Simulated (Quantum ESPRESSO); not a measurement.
## Li2O (Fm-3m): from the cell to the phonon bands

Wanted: phonon bands, density of states and zone-centre response of Li2O (Fm-3m).

Program: Quantum ESPRESSO 7.5. Level of theory: DFT LDA, scalar-relativistic, plane waves, PseudoDojo norm-conserving pseudopotentials. Results are calculated unless marked as measured.

**What experiment says.**

“Metastable Cation-Disordered Niobium Tungsten Oxides as Li-ion Battery Anode Materials” (2023, arxiv:2306.08735) reports for Li2O, antifluorite, by Raman spectroscopy (reference compound, spectrum in the supplementary information): Raman mode (T2g) about 520 cm⁻¹ [reference compound quoted in passing for comparison; spectrum shown only in the …].

This is a report of a sequence of runs, with most program output left out.

## 1. Set-up

The structure is cubic, space group Fm-3m (No. 225). The conventional cell has a = 4.610 Å, b = 4.610 Å, c = 4.610 Å, α = 90.00°, β = 90.00°, γ = 90.00°. Nearest to Li lie 4 O at 2.00 Å. Nearest to O lie 8 Li at 2.00 Å. Farther neighbours and most contacts between anions are not listed.

## 2. A probe with smearing

Before anything dear is run, a loose run with smearing shows whether this is a metal and how far the cell is from rest.

probe.in

```
&control
   calculation = 'scf'
   prefix = 'x'
   outdir = './tmp'
   pseudo_dir = './pseudo'
   tprnfor = .true.
   tstress = .true.
   verbosity = 'high'
/
&system
   ibrav = 0
   nat = 3
   ntyp = 2
   ecutwfc = 92.0
   occupations = 'smearing'
   smearing = 'gaussian'
   degauss = 0.01
/
&electrons
   conv_thr = 1.0d-07
   mixing_beta = 0.7
   electron_maxstep = 100
/
ATOMIC_SPECIES
 Li      6.9400  Li.upf
 O      15.9990  O.upf
CELL_PARAMETERS angstrom
    -2.305000000    0.000000000    2.305000000
     0.000000000    2.305000000    2.305000000
    -2.305000000    2.305000000    0.000000000
ATOMIC_POSITIONS crystal
 Li     0.750000000   0.750000000   0.750000000
 Li     0.250000000   0.250000000   0.250000000
 O      0.000000000   0.000000000   0.000000000
K_POINTS automatic
 6 6 6 0 0 0
```

Launch:

```console
$ OMP_NUM_THREADS=1 mpirun -n 4 pw.x -nk 4 -in probe.in > probe.out
```

Elapsed: 2.4 s, on 4 MPI ranks of Arm Neoverse V1, shared host.

This step gave:

| Item | Value |
| --- | --- |
| volume per atom | 8.164 Å³ |
| pressure | -6.36 GPa |
| gap on the k-mesh | 4.840 eV |

A gap of 4.8 eV opens on this mesh, so the crystal is taken as an insulator; the start stands at -6.4 GPa.

## 3. Relaxing the cell and atoms

The relaxation runs at a cutoff a fifth above that of the response, since stress converges more slowly with the basis than frequencies do. Forces and stress are brought to rest with tight thresholds.

relax.in

```
&control
   calculation = 'vc-relax'
   prefix = 'x'
   outdir = './tmp'
   pseudo_dir = './pseudo'
   tprnfor = .true.
   tstress = .true.
   forc_conv_thr = 2.0d-05
   etot_conv_thr = 1.0d-07
   nstep = 40
/
&system
   ibrav = 0
   nat = 3
   ntyp = 2
   ecutwfc = 110
   occupations = 'fixed'
   nbnd = 8
/
&electrons
   conv_thr = 1.0d-11
   mixing_beta = 0.7
   electron_maxstep = 100
/
&ions
/
&cell
   press_conv_thr = 0.2
/
ATOMIC_SPECIES
 Li      6.9400  Li.upf
 O      15.9990  O.upf
CELL_PARAMETERS angstrom
    -2.305000000    0.000000000    2.305000000
     0.000000000    2.305000000    2.305000000
    -2.305000000    2.305000000    0.000000000
ATOMIC_POSITIONS crystal
 Li     0.750000000   0.750000000   0.750000000
 Li     0.250000000   0.250000000   0.250000000
 O      0.000000000   0.000000000   0.000000000
K_POINTS automatic
 8 8 8 0 0 0
```

Launch:

```console
$ OMP_NUM_THREADS=1 mpirun -n 4 pw.x -nk 4 -in relax.in > relax.out
```

Run time: 24 s. Hardware: 4 MPI ranks.

The steps of the relaxation:

| step | energy less that of the first step (eV) | largest force (eV/Å) | pressure (GPa) | volume (Å³) |
| --- | --- | --- | --- | --- |
| 1 | 0.0000 | 0.0000 | -6.33 | 24.49 |
| 2 | -0.0253 | 0.0000 | -3.95 | 23.71 |
| 3 | -0.0389 | 0.0000 | 0.33 | 22.57 |
| 4 | -0.0389 | 0.0000 | -0.02 | 22.65 |
| 5 | -0.0389 | 0.0000 | 0.00 | 22.65 |
| 6 | -0.0389 | 0.0000 | 0.00 | 22.65 |

| conventional cell, symmetrised | before | after | change |
| --- | --- | --- | --- |
| a (Å) | 4.610 | 4.491 | -2.6 % |
| b (Å) | 4.610 | 4.491 | -2.6 % |
| c (Å) | 4.610 | 4.491 | -2.6 % |
| volume (Å³/atom) | 8.16 | 7.55 | -7.5 % |

Final coordinates:

```
CELL_PARAMETERS angstrom
-2.24554 0.00000 2.24554
0.00000 2.24554 2.24554
-2.24554 2.24554 0.00000
ATOMIC_POSITIONS crystal
Li 0.75000 0.75000 0.75000
Li 0.25000 0.25000 0.25000
O 0.00000 0.00000 0.00000
```

The last row of the table of steps is pw.x's closing run on a basis chosen anew for the final cell, so its energy can jump.

Numbers from this step:

| Property | Result |
| --- | --- |
| volume per atom | 7.549 Å³ |
| pressure | 0.001 GPa |
| gap on the k-mesh | 4.984 eV |

The volume changes by -7.5 % from the cell with which this run began.

## 4. Self-consistent run for the response

The response is built on this ground state, so it is converged far tighter than an energy would need. With a gap, occupations are fixed, which also allows the response to an electric field.

scf.in

```
&control
   calculation = 'scf'
   prefix = 'x'
   outdir = './tmp'
   pseudo_dir = './pseudo'
   tprnfor = .true.
   tstress = .true.
/
&system
   ibrav = 0
   nat = 3
   ntyp = 2
   ecutwfc = 92.0
   occupations = 'fixed'
   nbnd = 8
/
&electrons
   conv_thr = 1.0d-12
   mixing_beta = 0.7
   electron_maxstep = 100
/
ATOMIC_SPECIES
 Li      6.9400  Li.upf
 O      15.9990  O.upf
CELL_PARAMETERS angstrom
    -2.245539537    0.000000000    2.245539537
     0.000000000    2.245539537    2.245539537
    -2.245539537    2.245539537    0.000000000
ATOMIC_POSITIONS crystal
 Li     0.750000000   0.750000000   0.750000000
 Li     0.250000000   0.250000000   0.250000000
 O      0.000000000   0.000000000   0.000000000
K_POINTS automatic
 8 8 8 0 0 0
```

Launch:

```console
$ OMP_NUM_THREADS=1 mpirun -n 4 pw.x -nk 4 -in scf.in > scf.out
```

Elapsed: 4 s, on 4 MPI ranks.

This step gave:

| Item | Value |
| --- | --- |
| pressure | -0.002 GPa |

The cell stands at -0.002 GPa, close enough for phonons.

## 5. Linear response on the mesh

Linear response treats each wavevector in the unit cell, with no supercell; the 4×4×4 mesh fixes the range of the force constants to be had.

ph.in

```
phonons
&inputph
   prefix = 'x'
   outdir = './tmp'
   fildyn = 'x.dyn'
   tr2_ph = 1.0d-18
   epsil = .true.
   ldisp = .true.
   nq1 = 4
   nq2 = 4
   nq3 = 4
/
```

Launch:

```console
$ OMP_NUM_THREADS=1 mpirun -n 4 ph.x -nk 4 -in ph.in > ph.out
```

It took 28 min on 4 MPI ranks; 1.8 h of CPU time.

This step gave:

```
miss of the charge sum rule                                        : 4.20e-4 e
largest acoustic frequency at the zone centre before the sum rule  : -0.88 cm⁻¹
highest optical zone-centre mode (no LO-TO term)                   : 562.8 cm⁻¹
lowest optical zone-centre mode                                    : 481.1 cm⁻¹
mean high-frequency dielectric constant                            : 2.897
largest Born charge in size (third of the trace)                   : 1.778 e
lowest mode on the q mesh (acoustic ones at the zone centre apart) : 193.1 cm⁻¹
```

Frequencies (cm⁻¹) at each irreducible wavevector; negative means imaginary. Frequencies by wavevector:

| q (fractions) | star | mode 1 | mode 2 | mode 3 | mode 4 | mode 5 | mode 6 | mode 7 | mode 8 | mode 9 |
| --- | --- | --- | --- | --- | --- | --- | --- | --- | --- | --- |
| 0 0 0 | 1 | -0.88 | -0.88 | -0.88 | 481.1 | 481.1 | 481.1 | 562.8 | 562.8 | 562.8 |
| 0 0 0.25 | 8 | 193.1 | 193.1 | 280.8 | 481.3 | 481.3 | 541.4 | 541.4 | 560.8 | 698 |
| 0 0 -0.5 | 4 | 289.2 | 289.2 | 438.2 | 482.9 | 482.9 | 508.6 | 508.6 | 589.3 | 595.1 |
| 0 0.25 0.25 | 6 | 193.2 | 193.2 | 344.8 | 440.5 | 448.4 | 448.4 | 592.2 | 592.2 | 746.9 |
| 0 0.25 -0.5 | 24 | 302.2 | 332.1 | 347.4 | 412.9 | 417.8 | 476.1 | 583.7 | 605.5 | 702.2 |
| 0 0.25 -0.25 | 12 | 252.3 | 301.8 | 401 | 442.9 | 450.2 | 482 | 531.5 | 621.3 | 671.2 |
| 0 -0.5 -0.5 | 3 | 264 | 307.6 | 307.6 | 386.3 | 386.3 | 488.7 | 619.8 | 619.8 | 756.8 |
| 0.25 -0.5 -0.25 | 6 | 281.9 | 291.2 | 395.6 | 443 | 443 | 490.7 | 490.7 | 671.7 | 689 |

Born charge (rows field, columns displacement), before the sum rule (e), principal values of the symmetric part by kind of site:

| atom | atoms with these values | low | middle | high | mean |
| --- | --- | --- | --- | --- | --- |
| Li1 | 2 | 0.89 | 0.89 | 0.89 | 0.89 |
| O3 | 1 | -1.78 | -1.78 | -1.78 | -1.78 |

In full for O3:

```
-1.78  0.00  0.00
 0.00 -1.78  0.00
 0.00  0.00 -1.78
```

High-frequency dielectric tensor:

```
2.90 0.00 0.00
0.00 2.90 0.00
0.00 0.00 2.90
```

The acoustic modes at Γ come out as far as 0.9 cm⁻¹ from zero, where they should vanish, a small numerical error; the Born charges miss their sum rule by 4.2e-4 e, which is good.

## 6. Fourier transform to real space

The dynamical matrices of the mesh are Fourier-transformed to force constants in real space, after the long-range dipole part is taken out.

q2r.in

```
&input
   fildyn = 'x.dyn'
   zasr = 'simple'
   flfrc = 'x.fc'
/
```

Launch:

```console
$ q2r.x < q2r.in > q2r.out
```

Elapsed: 0.48 s, on 1 thread.

## 7. Interpolated phonon bands

From the force constants any wavevector is cheap; points of the mesh come back as solved, but for the sum rule and, in polar crystals, the LO-TO term at Γ; the rest is interpolation.

matdyn.in

```
&input
   asr = 'simple'
   flfrc = 'x.fc'
   flfrq = 'x.freq'
   flvec = 'x.modes'
   q_in_band_form = .true.
   q_in_cryst_coord = .true.
/
8
  0.0000000   0.0000000   0.0000000  12  ! GAMMA
  0.0000000   0.5000000   0.5000000  12  ! X
  0.0000000   0.6250000   0.3750000   1  ! U
 -0.3750000   0.3750000   0.0000000  12  ! K
  0.0000000   0.0000000   0.0000000  12  ! GAMMA
  0.0000000   0.5000000   0.0000000  12  ! L
 -0.2500000   0.5000000   0.2500000  12  ! W
  0.0000000   0.5000000   0.5000000   1  ! X
```

Launch:

```console
$ matdyn.x -in matdyn.in > matdyn.out
```

The job ended after 0.5 s (1 thread).

This step gave:

| Quantity | Value |
| --- | --- |
| lowest frequency on the path | 0 cm⁻¹ |

Matdyn.x, sum rule simple. The phonon branches at the labelled points (cm⁻¹):

| point | branch 1 | branch 2 | branch 3 | branch 4 | branch 5 | branch 6 | branch 7 | branch 8 | branch 9 |
| --- | --- | --- | --- | --- | --- | --- | --- | --- | --- |
| Γ | 0 | 0 | 0 | 481 | 481 | 563 | 563 | 563 | 742 |
| halfway | 193 | 193 | 345 | 440 | 448 | 448 | 592 | 592 | 747 |
| X | 264 | 308 | 308 | 386 | 386 | 489 | 620 | 620 | 757 |
| halfway | 267 | 321 | 326 | 381 | 402 | 483 | 612 | 618 | 744 |
| U | 274 | 355 | 366 | 373 | 431 | 467 | 592 | 616 | 714 |
| jump to K | 274 | 355 | 366 | 373 | 431 | 467 | 592 | 616 | 714 |
| halfway | 206 | 246 | 331 | 448 | 495 | 508 | 522 | 600 | 694 |
| Γ | 0 | 0 | 0 | 481 | 481 | 563 | 563 | 563 | 742 |
| halfway | 193 | 193 | 281 | 481 | 481 | 541 | 541 | 561 | 698 |
| L | 289 | 289 | 438 | 483 | 483 | 509 | 509 | 589 | 595 |
| halfway | 316 | 327 | 369 | 411 | 464 | 499 | 521 | 633 | 661 |
| W | 282 | 291 | 396 | 443 | 443 | 491 | 491 | 672 | 689 |
| halfway | 270 | 302 | 371 | 391 | 404 | 476 | 585 | 636 | 733 |
| X | 264 | 308 | 308 | 386 | 386 | 489 | 620 | 620 | 757 |

All branches are real along the path.

## 8. Density of states

Sums over the zone need many more wavevectors than were solved, so the interpolation is sampled on a dense mesh.

matdyn.in

```
&input
   asr = 'simple'
   flfrc = 'x.fc'
   dos = .true.
   fldos = 'x.dos'
   nk1 = 17
   nk2 = 17
   nk3 = 17
   deltaE = 1.0
/
```

Launch:

```console
$ matdyn.x -in matdyn.in > matdyn.out
```

It took 20 s on 1 thread.

Read from the output:

```
share of modes beyond 3i cm⁻¹ on the dense interpolated mesh : 0
zero-point energy per atom                                   : 85.18 meV
heat capacity at 300 K                                       : 16.85 J/(mol atoms K)
vibrational entropy at 300 K                                 : 11.42 J/(mol atoms K)
```

The phonon density of states has structure finer than the step of the table below, so its rows give means over 25 cm⁻¹, whole bins alone (the curve runs from 0 to 755 cm⁻¹). Peaks (cm⁻¹: height): total 285.0: 0.0284, 325.0: 0.0225, 370.0: 0.0186, 415.0: 0.0335, 470.0: 0.0385, 530.0: 0.0187, 620.0: 0.0220; Li 285.0: 0.0205, 300.0: 0.0168, 325.0: 0.0130, 485.0: 0.0167, 505.0: 0.0155, 530.0: 0.0170, 620.0: 0.0212; O 325.0: 0.00944, 415.0: 0.0209, 450.0: 0.0180, 470.0: 0.0222.

Tetrahedra. Phonon density of states against wavenumber; means over each step; values in 1/cm⁻¹/cell:

| wavenumber (cm⁻¹) | total | Li | O |
| --- | --- | --- | --- |
| 25 | 2.2e-5 | 1.0e-5 | 1.0e-5 |
| 50 | 1.4e-4 | 6.5e-5 | 7.7e-5 |
| 75 | 4.3e-4 | 2.0e-4 | 2.3e-4 |
| 100 | 8.2e-4 | 3.8e-4 | 4.4e-4 |
| 125 | 0.00134 | 6.2e-4 | 7.2e-4 |
| 150 | 0.00203 | 9.5e-4 | 0.00108 |
| 175 | 0.00297 | 0.00141 | 0.00157 |
| 200 | 0.00421 | 0.00202 | 0.00219 |
| 225 | 0.00595 | 0.00292 | 0.00303 |
| 250 | 0.00869 | 0.00446 | 0.00423 |
| 275 | 0.0201 | 0.0136 | 0.00647 |
| 300 | 0.0236 | 0.0149 | 0.00871 |
| 325 | 0.0174 | 0.0102 | 0.00726 |
| 350 | 0.00928 | 0.00516 | 0.00413 |
| 375 | 0.0166 | 0.00802 | 0.00857 |
| 400 | 0.0171 | 0.00704 | 0.0100 |
| 425 | 0.0285 | 0.0115 | 0.0170 |
| 450 | 0.0300 | 0.0145 | 0.0155 |
| 475 | 0.0309 | 0.0158 | 0.0152 |
| 500 | 0.0172 | 0.0133 | 0.00389 |
| 525 | 0.0145 | 0.0132 | 0.00129 |
| 550 | 0.0139 | 0.0134 | 4.7e-4 |
| 575 | 0.0163 | 0.0160 | 2.9e-4 |
| 600 | 0.0171 | 0.0165 | 5.7e-4 |
| 625 | 0.0171 | 0.0164 | 6.7e-4 |
| 650 | 0.00871 | 0.00806 | 6.4e-4 |
| 675 | 0.0108 | 0.00935 | 0.00147 |
| 700 | 0.0113 | 0.00942 | 0.00183 |
| 725 | 0.00957 | 0.00755 | 0.00202 |

Harmonic thermodynamic functions per atom, summed over the density of states scaled to three modes an atom; melting is ignored. Thermodynamic functions:

| T (K) | F_vib (meV/atom) | S (J/mol-atom/K) | C_V (J/mol-atom/K) |
| --- | --- | --- | --- |
| 0 | 85.18 | 0 | 0 |
| 50 | 85.17 | 0.087 | 0.316 |
| 100 | 84.95 | 0.963 | 2.989 |
| 200 | 81.75 | 5.661 | 11.38 |
| 300 | 72.89 | 11.42 | 16.85 |
| 400 | 58.25 | 16.71 | 19.79 |
| 500 | 38.49 | 21.32 | 21.43 |
| 600 | 14.27 | 25.32 | 22.42 |
| 700 | -13.84 | 28.83 | 23.05 |
| 800 | -45.36 | 31.94 | 23.47 |
| 900 | -79.92 | 34.72 | 23.77 |
| 1000 | -117.2 | 37.23 | 23.98 |

At 300 K the heat capacity has reached 68 % of the Dulong-Petit value.

## 9. Modes with the sum rule

A rigid shift of the crystal must cost nothing, but grids and finite bases break this; the acoustic sum rule is imposed before the matrix is diagonalised again. With Born charges the intensities follow, and the static dielectric tensor.

dynmat.in

```
&input
   fildyn = 'x.dyn1'
   asr = 'simple'
   fileig = 'dynmat.eig'
   lperm = .true.
/
```

Launch:

```console
$ dynmat.x -in dynmat.in > dynmat.out
```

Run time: 0.45 s. Hardware: 1 thread.

This step gave:

```
mean static dielectric constant : 6.889
```

Unit eigenvectors of the mass-weighted matrix after the sum rule; no LO-TO term. Modes at Γ, with each element's share of the kinetic energy:

| mode | frequency (cm⁻¹) | symmetry | Li % | O % |
| --- | --- | --- | --- | --- |
| 1 | 0.0 | acoustic | 46 | 54 |
| 2 | 0.0 | acoustic | 46 | 54 |
| 3 | 0.0 | acoustic | 46 | 54 |
| 4 | 481.1 | T1u | 54 | 46 |
| 5 | 481.1 | T1u | 54 | 46 |
| 6 | 481.1 | T1u | 54 | 46 |
| 7 | 562.8 | T2g | 100 | 0 |
| 8 | 562.8 | T2g | 100 | 0 |
| 9 | 562.8 | T2g | 100 | 0 |

Displacements in mode 4 (481.1 cm⁻¹), the largest set to 1:
```
Li1 -0.19 -1.00  0.56
Li2 -0.19 -1.00  0.56
O3   0.16  0.87 -0.49
```

Displacements in mode 9 (562.8 cm⁻¹), the largest set to 1:
```
Li1  0.00  1.00  0.00
Li2  0.00 -1.00  0.00
O3   0.00  0.00  0.00
```

Degenerate modes summed, no LO-TO term. Infrared lines, with heights relative to the strongest:

| position (cm⁻¹) | lines merged | label | IR intensity, relative |
| --- | --- | --- | --- |
| 481 | 3 | T1u | 100 |
| 563 | 3 | T2g | 0.0 |

Static dielectric tensor (ions relaxed, fixed cell):

```
6.89 0.00 0.00
0.00 6.89 0.00
0.00 0.00 6.89
```

The rule moves no optical mode by more than 0.1 cm⁻¹.

## 10. Sum rules set otherwise (asr no)

Without the rule the raw error of the acoustic modes shows.

dynmat.in

```
&input
   fildyn = 'x.dyn1'
   asr = 'no'
   fileig = 'dynmat.eig'
   lperm = .true.
/
```

Launch:

```console
$ dynmat.x -in dynmat.in > dynmat.out
```

Elapsed: 0.45 s, on 1 thread.

Read from the output:

```
largest acoustic frequency at the zone centre before the sum rule : -0.87 cm⁻¹
mean static dielectric constant                                   : 6.890
```

Zone-centre frequencies as printed; negative means imaginary. Modes:

| mode | frequency (cm⁻¹) |
| --- | --- |
| 1 | -0.87 |
| 2 | -0.87 |
| 3 | -0.87 |
| 4 | 481.1 |
| 5 | 481.1 |
| 6 | 481.1 |
| 7 | 562.8 |
| 8 | 562.8 |
| 9 | 562.8 |

Against the first rule no mode moves by more than 0.9 cm⁻¹.

## 11. Sum rules set otherwise: a sum rule for molecules or wires on a crystal

This rule also removes rotations, which suits wires and not a crystal; it is tried to see the harm.

dynmat.in

```
&input
   fildyn = 'x.dyn1'
   asr = 'one-dim'
   fileig = 'dynmat.eig'
   lperm = .true.
/
```

Launch:

```console
$ dynmat.x -in dynmat.in > dynmat.out
```

Elapsed: 0.45 s, on 1 thread.

The program raised no error, yet the settings are not those of a careful run.

The fault: a sum rule for molecules or wires on a crystal; 1 optical mode is projected out to zero frequency, as if it were a rotation, and the static dielectric tensor is spoilt.

For a crystal the rule has to be 'simple' or 'crystal'.

Zone-centre frequencies as printed; negative means imaginary. Modes:

| mode | frequency (cm⁻¹) |
| --- | --- |
| 1 | 0 |
| 2 | 0 |
| 3 | 0 |
| 4 | 0 |
| 5 | 481.1 |
| 6 | 481.1 |
| 7 | 534.1 |
| 8 | 562.8 |
| 9 | 562.8 |

## 12. Modes along a direction of q (1 0 0)

A longitudinal polar mode sets up a macroscopic field that stiffens it; the term hangs on the direction from which q goes to zero.

dynmat.in

```
&input
   fildyn = 'x.dyn1'
   asr = 'simple'
   fileig = 'dynmat.eig'
   q(1) = 1.0
   q(2) = 0.0
   q(3) = 0.0
/
```

Launch:

```console
$ dynmat.x -in dynmat.in > dynmat.out
```

It took 0.45 s on 1 thread.

Numbers from this step:

| Item | Value |
| --- | --- |
| highest mode moved by the LO-TO term | 741.9 cm⁻¹ |

Zone-centre frequencies as printed; negative means imaginary. Modes:

| mode | frequency (cm⁻¹) |
| --- | --- |
| 1 | 0 |
| 2 | 0 |
| 3 | 0 |
| 4 | 481.1 |
| 5 | 481.1 |
| 6 | 562.8 |
| 7 | 562.8 |
| 8 | 562.8 |
| 9 | 741.9 |

The field moves one mode, from 481 to 742 cm⁻¹; the others stay.

## 13. The dispersion under another sum rule (asr no)

The sum rule corrects the force constants themselves, so it can shift branches at any wavevector, low ones most.

matdyn.in

```
&input
   asr = 'no'
   flfrc = 'x.fc'
   flfrq = 'x.freq'
   flvec = 'x.modes'
   q_in_band_form = .true.
   q_in_cryst_coord = .true.
/
8
  0.0000000   0.0000000   0.0000000   8  ! GAMMA
  0.0000000   0.5000000   0.5000000   8  ! X
  0.0000000   0.6250000   0.3750000   1  ! U
 -0.3750000   0.3750000   0.0000000   8  ! K
  0.0000000   0.0000000   0.0000000   8  ! GAMMA
  0.0000000   0.5000000   0.0000000   8  ! L
 -0.2500000   0.5000000   0.2500000   8  ! W
  0.0000000   0.5000000   0.5000000   1  ! X
```

Launch:

```console
$ matdyn.x -in matdyn.in > matdyn.out
```

The job ended after 0.49 s (1 thread).

Read from the output:

- lowest frequency on the path: -0.8727 cm⁻¹

At the labelled points the branches move by no more than 1.0 cm⁻¹.

## 14. A changed mass

Force constants don't depend on the masses, so an isotope effect costs no new response.

matdyn.in

```
&input
   asr = 'simple'
   flfrc = 'x.fc'
   flfrq = 'x.freq'
   flvec = 'x.modes'
   q_in_band_form = .true.
   q_in_cryst_coord = .true.
   amass(1) = 13.88
   amass(2) = 15.999
/
8
  0.0000000   0.0000000   0.0000000   8  ! GAMMA
  0.0000000   0.5000000   0.5000000   8  ! X
  0.0000000   0.6250000   0.3750000   1  ! U
 -0.3750000   0.3750000   0.0000000   8  ! K
  0.0000000   0.0000000   0.0000000   8  ! GAMMA
  0.0000000   0.5000000   0.0000000   8  ! L
 -0.2500000   0.5000000   0.2500000   8  ! W
  0.0000000   0.5000000   0.5000000   1  ! X
```

Launch:

```console
$ matdyn.x -in matdyn.in > matdyn.out
```

Run time: 0.48 s. Hardware: 1 thread.

Numbers from this step:

- lowest frequency on the path: 0 cm⁻¹

(Part 1 of 2 ends here.)

[Host names and launcher messages were left out of these logs when they were recorded.]

[Logs are printed without paths, hosts, clocks, repeated set-up lines and the standing remarks that a program may print on its own settings, such as how far it seeks lower states.]

[Hosts, paths, dates, database ids (printed as entryN), source tags and the programs' standing remarks are cut or masked in the printed files.]
